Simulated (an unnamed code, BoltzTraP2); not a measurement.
**Strain and the band edges of TaCuN2**

What does a small strain do to the gap and valleys of TaCuN2? The cell was relaxed beforehand at this level; its volume lies 1.5 % under that of the starting entry.

Calculated with the unnamed code; DFT PBEsol, scalar-relativistic, plane waves, PAW.

## Step 1: The structure

It takes space group R-3m (No. 166, trigonal). Conventional cell: a = 3.121 Å, b = 3.121 Å, c = 17.344 Å, α = 90.00°, β = 90.00°, γ = 120.00°. Nearest to Ta lie 6 N at 2.09 Å. Nearest to Cu lie 2 N at 1.83 Å. Nearest to N lie 1 Cu at 1.83 Å and 3 Ta at 2.09 Å. Farther neighbours and most contacts between anions are not listed.

As a file:

```cif
data_structure
_symmetry_space_group_name_H-M 'P 1'
_symmetry_Int_Tables_number 1
_cell_length_a 6.0556
_cell_length_b 6.0556
_cell_length_c 6.0556
_cell_angle_alpha 29.871
_cell_angle_beta 29.871
_cell_angle_gamma 29.871
_cell_volume 48.78
loop_
_atom_site_label
_atom_site_type_symbol
_atom_site_fract_x
_atom_site_fract_y
_atom_site_fract_z
_atom_site_occupancy
Ta1 Ta 0.50000 0.50000 0.50000 1
Cu2 Cu 0.00000 0.00000 0.00000 1
N3 N 0.10557 0.10557 0.10557 1
N4 N 0.89443 0.89443 0.89443 1
```

## Step 2: Tighter thresholds

The runs that follow take small differences, which need a base closer to rest than an ordinary relaxation gives.

input.yaml reads:

```yaml
crystal:
  lattice:
    - [1.5606927914, 0.9010664032, 5.7812226576]
    - [-1.5606927914, 0.9010664032, 5.7812226576]
    - [0.0, -1.8021328065, 5.7812226576]
  atoms:
    - { symbol: Ta, position: [0.5, 0.5, 0.5] }
    - { symbol: Cu, position: [1.0, 0.0, 0.0] }
    - { symbol: "N", position: [0.1055676604, 0.1055676604, 0.1055676604] }
    - { symbol: "N", position: [0.8944323396, 0.8944323396, 0.8944323396] }
kpoints:
  mp_grid: { grid: [15, 15, 15] }
hamiltonian:
  xc: pbesol
scf:
  occupations: { method: fixed }
output:
  forces: true
  stress: true
  eigenvalues: true
relax:
  adjacent_minimum: "off"
  f_tol: 0.001
  max_steps: 60
  cell: { stress_tol: 0.01 }
```

Run with:

```bash
> dft run input.yaml --threads 2 --pin off --max-ram 5120MiB --backend cpu --events-out ev --progress --plain --runs-dir out
```

Numbers of over 12 decimals in the logs are rounded to 6 here.

What it wrote:

```text
[...]
cell:  # Å, volume = 48.7826 Å³
    - [1.560800, 0.901129, 5.780688]
    - [-1.560800, 0.901129, 5.780688]
    - [0, -1.802257, 5.780688]
  atoms:
    - { symbol: Ta, position: [0.500000, 0.500000, 0.500000] }
    - { symbol: Cu, position: [1.000000, -1.1102230246251565e-16, -5.551115123125783e-17] }
    - { symbol: N, position: [0.105568, 0.105568, 0.105568] }
    - { symbol: N, position: [0.894432, 0.894432, 0.894432] }
[key lines of the parts left out:]
SCF converged after 7 iterations
Free energy (F): -17154.668504 eV
Fermi energy:    13.133633 eV
P = ⅓ Tr σ = -0.0015 GPa (-0.015 kbar)
```

Elapsed: 65 s, on 2 threads of Intel Xeon Platinum 8259CL at 2.50GHz (Skylake/Cascade Lake), shared host; peak memory 0.68 GiB.

Little changed from the start: no atom moved by 0.005 Å and no cell edge by 0.1 %.

This step gave:

```
free energy                         : -17154.6685 eV
pressure                            : -0.001493 GPa
energy per atom                     : -4288.6671 eV
volume per atom                     : 12.20 Å³
VBM k                               : 0.4667, 0.4667, 0.4667
CBM k                               : 0.06667, 0.06667, -0.4667
gap on the ground-state mesh        : 0.4063 eV
direct gap on the ground-state mesh : 0.8174 eV
```

## Step 3: Effective masses

The curvature is taken from levels at small steps around each extremum, in 13 directions and at two step lengths.

input.yaml reads:

```yaml
crystal:
  lattice:
    - [1.5608004107, 0.9011285372, 5.7806876975]
    - [-1.5608004107, 0.9011285372, 5.7806876975]
    - [0.0, -1.8022570745, 5.7806876975]
  atoms:
    - { symbol: Ta, position: [0.5, 0.5, 0.5] }
    - { symbol: Cu, position: [1.0, 0.0, 0.0] }
    - { symbol: "N", position: [0.1055681483, 0.1055681483, 0.1055681483] }
    - { symbol: "N", position: [0.8944318517, 0.8944318517, 0.8944318517] }
kpoints:
  mp_grid: { grid: [15, 15, 15] }
hamiltonian:
  xc: pbesol
scf:
  occupations: { method: gaussian, width: 0.01 }
  n_extra_bands: 10
output:
  eigenvalues: true
  eigenstates:
    kpoints:
      - [0.0, 0.0, -0.5]
      - [0.001987273, -0.001987273, -0.5]
      - [0.001147352, 0.001147352, -0.502294705]
      - [0.0073602, 0.0073602, -0.4926398]
      - [0.002216515, -0.000593913, -0.501622601]
      - [0.000593913, -0.002216515, -0.498377399]
      - [0.006609662, 0.003799233, -0.494795553]
      - [-0.003799233, -0.006609662, -0.505204447]
      [... 257 more points cut here ...]
checkpoint:
  read: start.run
  write: ck
  compress: false
  write_wavefunctions: false
  write_every: 100000
```

What it wrote:

```text
Warning: checkpoint.read: basis.xc_grid differs: saved 2, current 1 (points along each axis for each point of the dense box; where the key is left out runs that use forces, runs that use the stress, dielectric runs by a finite field, finite-displacement phonons, runs of phonons.displacement_patterns under a GGA or a meta-GGA, phonons by method: dfpt, dielectric runs by the response, runs on support functions, runs on [...]
[...]
--- Band table (eV; the first three rows and the last of 344) ---
  k-point 0: bands = [... 17 lower, 11.2840, 11.2840, 12.0746, 12.0746, 14.3741, 14.3741, 14.6348, 17.5219, ... 6 higher]
  k-point 1: bands = [... 17 lower, 11.2677, 11.3262, 11.7677, 11.9083, 14.4780, 14.6112, 14.6831, 17.6162, ... 6 higher]
  k-point 2: bands = [... 17 lower, 11.2269, 11.2916, 11.5534, 11.6783, 14.5800, 14.8563, 15.1333, 17.8247, ... 6 higher]
  k-point 343: bands = [... 17 lower, 11.1179, 11.1501, 12.8018, 12.9267, 14.4059, 14.6010, 16.1504, 17.8481, ... 6 higher]
[key lines of the parts left out:]
SCF converged after 6 iterations
Free energy (F): -17154.668504 eV
Fermi energy:    13.336751 eV
```

The job ended after 18 s (2 threads; peak memory 0.69 GiB).

This step gave:

```yaml
gap: 0.3745 eV
direct_gap_on_the_ground_state_mesh: 0.8175 eV
least_direct_gap_at_the_extrema: 0.7617 eV
```

Principal masses from central differences at 0.008 and 0.03 1/Å; none where several bands meet, where no mass tensor could be fitted or where the gap at the point is too small for a parabola. Band extrema:

| band | point | k1 | k2 | k3 | valleys in the zone | degeneracy | E - E_VBM (eV) | direct gap there (eV) | m1 (m_e) | m2 (m_e) | m3 (m_e) | DOS mass of one valley (m_e) | conductivity mass (m_e) | non-parabolicity (1/eV) |
| --- | --- | --- | --- | --- | --- | --- | --- | --- | --- | --- | --- | --- | --- | --- |
| conduction | L | 0 | 0 | -0.5 | 3 | 1 | 0.3745 | 0.7617 | 0.145 | 0.311 | 2.16 | 0.46 | 0.283 | - |
| conduction | (0.33,0.33,0.7) | 0.3282 | 0.3282 | -0.3021 | 6 | 1 | 0.4009 | 1.159 | 0.271 | 0.278 | 1.24 | 0.454 | 0.371 | - |
| conduction | (0.08,0.08,0.55) | 0.0782 | 0.0782 | -0.45 | 6 | 1 | 0.3901 | 0.8049 | 0.161 | 0.307 | 6.91 | 0.698 | 0.312 | - |
| valence | T | -0.5 | -0.5 | -0.5 | 1 | 2 | 0 | 1.163 | - | - | - | - | - | - |
| valence | L | 0 | 0 | -0.5 | 3 | 1 | -0.3872 | 0.7617 | - | - | - | - | - | - |

The refined gap is 0.374 eV, 32 meV under the value on the ground-state mesh, which misses an extremum. Spin–orbit coupling is left out, and with these heavy atoms it can move the edges and change the masses.

## Step 4: Strained cell: uniform, +0.5 %

Uniform scaling of the cell gives the volume potentials and the stiffness against it.

The cell differs from the one that the last finished run ended in (a 6.055 → 6.085 Å, b 6.055 → 6.085 Å, c 6.055 → 6.085 Å).

input.yaml reads:

```yaml
crystal:
  lattice:
    - [1.5686044127, 0.9056341799, 5.809591136]
    - [-1.5686044127, 0.9056341799, 5.809591136]
    - [0.0, -1.8112683599, 5.8095911359]
  atoms:
    - { symbol: Ta, position: [0.5, 0.5, 0.5] }
    - { symbol: Cu, position: [1.0, 0.0, 0.0] }
    - { symbol: "N", position: [0.1055681483, 0.1055681483, 0.1055681483] }
    - { symbol: "N", position: [0.8944318517, 0.8944318517, 0.8944318517] }
kpoints:
  mp_grid: { grid: [12, 12, 12] }
hamiltonian:
  xc: pbesol
scf:
  occupations: { method: gaussian, width: 0.01 }
  n_extra_bands: 8
output:
  forces: true
  stress: true
  eigenvalues: true
  eigenstates:
    kpoints:
      - [0.0, 0.0, 0.5]
      - [0.0, 0.5, 0.0]
      - [0.5, 0.0, 0.0]
      - [-0.32819798, -0.32819798, 0.302109328]
      - [-0.32819798, 0.302109328, -0.32819798]
      - [0.302109328, -0.32819798, -0.32819798]
      - [-0.078202651, -0.078202651, 0.450004624]
      - [-0.078202651, 0.450004624, -0.078202651]
      - [0.450004624, -0.078202651, -0.078202651]
      - [0.5, 0.5, 0.5]
  write_potential: true
  volumetric_format: npy
relax:
  adjacent_minimum: "off"
  f_tol: 0.002
  max_steps: 30
```

What it wrote:

```text
[...]
--- Relaxed structure (4 steps of the walk, 4 accepted, 0 SCFs on fresh bases) ---
  F+E_penalty+E_count = -17154.66080122 eV   max|allowed force component| = 3.984e-5 eV/Å
  atoms:
    - { symbol: Ta, position: [0.500000, 0.500000, 0.5] }
    - { symbol: Cu, position: [1.0, -5.551115123125783e-17, 0.0] }
    - { symbol: N, position: [0.105766, 0.105766, 0.105766] }
    - { symbol: N, position: [0.894234, 0.894234, 0.894234] }
[key lines of the parts left out:]
SCF converged after 6 iterations
Free energy (F): -17154.660801 eV
Fermi energy:    13.071863 eV
P = ⅓ Tr σ = -3.2539 GPa (-32.539 kbar)
```

Run time: 29 s. Hardware: 2 threads; peak memory 0.58 GiB; 56 s of CPU time.

Hardly anything moved in the relaxation; the energy changed by under 0.2 meV an atom.

From the run's Fermi level; bands 1 to 21 are filled. Levels at the listed points:

```csv
k1,k2,k3,band 19 (eV),band 20 (eV),band 21 (eV),band 22 (eV),band 23 (eV),band 24 (eV)
0,0,0.5,-1.234,-0.8234,-0.5778,0.2011,2.944,3.202
0,0.5,0,-1.234,-0.8234,-0.5778,0.2011,2.944,3.202
0.5,0,0,-1.234,-0.8234,-0.5778,0.2011,2.944,3.202
-0.3282,-0.3282,0.3021,-1.679,-1.153,-0.9397,0.2181,2.769,3.074
-0.3282,0.3021,-0.3282,-1.679,-1.153,-0.9397,0.2181,2.769,3.074
0.3021,-0.3282,-0.3282,-1.679,-1.153,-0.9397,0.2181,2.769,3.074
-0.0782,-0.0782,0.45,-1.286,-0.8483,-0.6046,0.2157,3.009,3.199
-0.0782,0.45,-0.0782,-1.286,-0.8483,-0.6046,0.2157,3.009,3.199
0.45,-0.0782,-0.0782,-1.286,-0.8483,-0.6046,0.2157,3.009,3.199
0.5,0.5,0.5,-2.163,-0.201,-0.201,0.9518,0.9518,2.684
```

The pressure is -3.25 GPa.

## Step 5: Strained cell: uniform, -0.5 %

The opposite sign, so that central differences cancel the even orders.

The cell differs from the one that the last finished run ended in (a 6.085 → 6.025 Å, b 6.085 → 6.025 Å, c 6.085 → 6.025 Å).

Changes to input.yaml since step 4:

```diff
@@ -2,5 +2,5 @@
   lattice:
-    - [1.5686044127, 0.9056341799, 5.809591136]
-    - [-1.5686044127, 0.9056341799, 5.809591136]
-    - [0.0, -1.8112683599, 5.8095911359]
+    - [1.5529964086, 0.8966228946, 5.751784259]
+    - [-1.5529964086, 0.8966228946, 5.751784259]
+    - [0.0, -1.7932457892, 5.751784259]
   atoms:
```

What it wrote:

```text
[...]
Crystal: 4 atoms, lattice volume = 48.055 Å³
Basis set: ecut = 420 eV, 955 PW (Γ), FFT grids on a1−a2, a2, −a2+a3, exchange–correlation on 48×90×48 points (8 copies of the dense FFT grid, shifted against one another)
Bands: 29, of which v1, the nominal top of the filled ones, is band 21 counted from 1 (20 counted from 0)
Symmetry: 12 space group operations
[...]
--- Relaxed structure (4 steps of the walk, 4 accepted, 0 SCFs on fresh bases) ---
  F+E_penalty+E_count = -17154.66056132 eV   max|allowed force component| = 3.889e-5 eV/Å
  atoms:
    - { symbol: Ta, position: [0.500000, 0.500000, 0.5] }
    - { symbol: Cu, position: [1.0, 0.0, 0.0] }
    - { symbol: N, position: [0.105378, 0.105378, 0.105378] }
    - { symbol: N, position: [0.894622, 0.894622, 0.894622] }
[key lines of the parts left out:]
SCF converged after 6 iterations
Free energy (F): -17154.660561 eV
Fermi energy:    13.592112 eV
P = ⅓ Tr σ = 3.4938 GPa (34.938 kbar)
```

Elapsed: 27 s, on 2 threads; peak memory 0.57 GiB.

Hardly anything moved in the relaxation; the energy changed by under 0.2 meV an atom.

From the run's Fermi level; bands 1 to 21 are filled. Levels at the listed points:

```
     k1       k2       k3  band 19 (eV)  band 20 (eV)  band 21 (eV)  band 22 (eV)  band 23 (eV)  band 24 (eV)
      0        0      0.5        -1.237       -0.7919       -0.5707        0.1731         3.076         3.372
      0      0.5        0        -1.237       -0.7919       -0.5707        0.1731         3.076         3.372
    0.5        0        0        -1.237       -0.7919       -0.5707        0.1731         3.076         3.372
-0.3282  -0.3282   0.3021         -1.72        -1.149       -0.9498        0.2094         2.886         3.219
-0.3282   0.3021  -0.3282         -1.72        -1.149       -0.9498        0.2094         2.886         3.219
 0.3021  -0.3282  -0.3282         -1.72        -1.149       -0.9498        0.2094         2.886         3.219
-0.0782  -0.0782     0.45        -1.294       -0.8188       -0.5991        0.1901         3.154         3.367
-0.0782     0.45  -0.0782        -1.294       -0.8188       -0.5991        0.1901         3.154         3.367
   0.45  -0.0782  -0.0782        -1.294       -0.8188       -0.5991        0.1901         3.154         3.367
    0.5      0.5      0.5        -2.237        -0.173        -0.173         1.001         1.001         2.803
```

The pressure is 3.49 GPa.

## Step 6: Strained cell: along x, +0.5 %

A stretch along x gives the potentials and stresses for that axis.

Changes to input.yaml since step 5:

```diff
@@ -2,5 +2,5 @@
   lattice:
-    - [1.5529964086, 0.8966228946, 5.751784259]
-    - [-1.5529964086, 0.8966228946, 5.751784259]
-    - [0.0, -1.7932457892, 5.751784259]
+    - [1.5686044127, 0.9011285372, 5.7806876975]
+    - [-1.5686044127, 0.9011285372, 5.7806876975]
+    - [0.0, -1.8022570745, 5.7806876975]
   atoms:
```

What it wrote:

```text
[...]
Crystal: 4 atoms, lattice volume = 49.027 Å³
Basis set: ecut = 420 eV, 963 PW (Γ), FFT grids on a1−a2, a2, −a2+a3, exchange–correlation on 48×90×48 points (8 copies of the dense FFT grid, shifted against one another)
Bands: 29, of which v1, the nominal top of the filled ones, is band 21 counted from 1 (20 counted from 0)
Symmetry: 4 space group operations
[...]
--- Relaxed structure (3 steps of the walk, 3 accepted, 0 SCFs on fresh bases) ---
  F+E_penalty+E_count = -17154.66697050 eV   max|allowed force component| = 2.925e-5 eV/Å
  atoms:
    - { symbol: Ta, position: [0.5, 0.5, 0.500000] }
    - { symbol: Cu, position: [1.0, 5.551115123125783e-17, 0.0] }
    - { symbol: N, position: [0.105327, 0.105327, 0.106404] }
    - { symbol: N, position: [0.894673, 0.894673, 0.893596] }
[key lines of the parts left out:]
SCF converged after 6 iterations
Free energy (F): -17154.666971 eV
Fermi energy:    13.255405 eV
P = ⅓ Tr σ = -1.0088 GPa (-10.088 kbar)
```

Run time: 53 s. Hardware: 2 threads; peak memory 0.83 GiB; 1.7 min of CPU time.

Hardly anything moved in the relaxation; the energy changed by under 0.2 meV an atom.

From the run's Fermi level; bands 1 to 21 are filled. Levels at the listed points:

| k1 | k2 | k3 | band 19 (eV) | band 20 (eV) | band 21 (eV) | band 22 (eV) | band 23 (eV) | band 24 (eV) |
| --- | --- | --- | --- | --- | --- | --- | --- | --- |
| 0 | 0 | 0.5 | -1.237 | -0.8329 | -0.5736 | 0.1941 | 2.975 | 3.243 |
| 0 | 0.5 | 0 | -1.24 | -0.818 | -0.5908 | 0.1895 | 2.944 | 3.233 |
| 0.5 | 0 | 0 | -1.24 | -0.818 | -0.5908 | 0.1895 | 2.944 | 3.233 |
| -0.3282 | -0.3282 | 0.3021 | -1.696 | -1.172 | -0.9427 | 0.2245 | 2.788 | 3.103 |
| -0.3282 | 0.3021 | -0.3282 | -1.698 | -1.154 | -0.9572 | 0.2102 | 2.799 | 3.097 |
| 0.3021 | -0.3282 | -0.3282 | -1.698 | -1.154 | -0.9572 | 0.2102 | 2.799 | 3.097 |
| -0.0782 | -0.0782 | 0.45 | -1.292 | -0.8586 | -0.6012 | 0.21 | 3.042 | 3.24 |
| -0.0782 | 0.45 | -0.0782 | -1.294 | -0.8434 | -0.6179 | 0.2047 | 3.009 | 3.233 |
| 0.45 | -0.0782 | -0.0782 | -1.294 | -0.8434 | -0.6179 | 0.2047 | 3.009 | 3.233 |
| 0.5 | 0.5 | 0.5 | -2.191 | -0.2074 | -0.1893 | 0.9289 | 0.977 | 2.711 |

## Step 7: Strained cell: along x, -0.5 %

The opposite sign, so that central differences cancel the even orders.

Changes to input.yaml since step 6:

```diff
@@ -2,4 +2,4 @@
   lattice:
-    - [1.5686044127, 0.9011285372, 5.7806876975]
-    - [-1.5686044127, 0.9011285372, 5.7806876975]
+    - [1.5529964086, 0.9011285372, 5.7806876975]
+    - [-1.5529964086, 0.9011285372, 5.7806876975]
     - [0.0, -1.8022570745, 5.7806876975]
```

What it wrote:

```text
[...]
Crystal: 4 atoms, lattice volume = 48.539 Å³
Basis set: ecut = 420 eV, 955 PW (Γ), FFT grids on a1−a2, a2, −a2+a3, exchange–correlation on 48×90×48 points (8 copies of the dense FFT grid, shifted against one another)
Bands: 29, of which v1, the nominal top of the filled ones, is band 21 counted from 1 (20 counted from 0)
Symmetry: 4 space group operations
[...]
--- Relaxed structure (3 steps of the walk, 3 accepted, 0 SCFs on fresh bases) ---
  F+E_penalty+E_count = -17154.66694125 eV   max|allowed force component| = 4.745e-5 eV/Å
  atoms:
    - { symbol: Ta, position: [0.5, 0.5, 0.500000] }
    - { symbol: Cu, position: [1.0, 0.0, -5.551115123125783e-17] }
    - { symbol: N, position: [0.105826, 0.105826, 0.104695] }
    - { symbol: N, position: [0.894174, 0.894174, 0.895305] }
[key lines of the parts left out:]
SCF converged after 6 iterations
Free energy (F): -17154.666941 eV
Fermi energy:    13.410736 eV
P = ⅓ Tr σ = 1.0331 GPa (10.331 kbar)
```

It took 53 s on 2 threads; peak memory 0.83 GiB; 1.7 min of CPU time.

No atom moved by 0.005 Å in the relaxation.

From the run's Fermi level; bands 1 to 21 are filled. Levels at the listed points:

| k1 | k2 | k3 | band 19 (eV) | band 20 (eV) | band 21 (eV) | band 22 (eV) | band 23 (eV) | band 24 (eV) |
| --- | --- | --- | --- | --- | --- | --- | --- | --- |
| 0 | 0 | 0.5 | -1.24 | -0.7888 | -0.5812 | 0.1726 | 3.039 | 3.324 |
| 0 | 0.5 | 0 | -1.237 | -0.8039 | -0.5635 | 0.1789 | 3.053 | 3.35 |
| 0.5 | 0 | 0 | -1.237 | -0.8039 | -0.5635 | 0.1789 | 3.053 | 3.35 |
| -0.3282 | -0.3282 | 0.3021 | -1.709 | -1.135 | -0.953 | 0.1954 | 2.86 | 3.183 |
| -0.3282 | 0.3021 | -0.3282 | -1.707 | -1.153 | -0.9383 | 0.211 | 2.847 | 3.187 |
| 0.3021 | -0.3282 | -0.3282 | -1.707 | -1.153 | -0.9383 | 0.211 | 2.847 | 3.187 |
| -0.0782 | -0.0782 | 0.45 | -1.295 | -0.8148 | -0.6088 | 0.188 | 3.115 | 3.32 |
| -0.0782 | 0.45 | -0.0782 | -1.292 | -0.8302 | -0.5916 | 0.1949 | 3.126 | 3.348 |
| 0.45 | -0.0782 | -0.0782 | -1.292 | -0.8302 | -0.5916 | 0.1949 | 3.126 | 3.348 |
| 0.5 | 0.5 | 0.5 | -2.2 | -0.1909 | -0.1726 | 0.9675 | 1.019 | 2.768 |

(Continued in part 2 of 2.)

[Launcher and loader lines and one remark on files are left out of these logs.]

[Logs are printed without paths, hosts, clocks, repeated set-up lines and the standing remarks that a program may print on its own settings, such as how far it seeks lower states.]

[Hosts, paths, dates, database ids (printed as entryN), source tags and the programs' standing remarks are cut or masked in the printed files.]
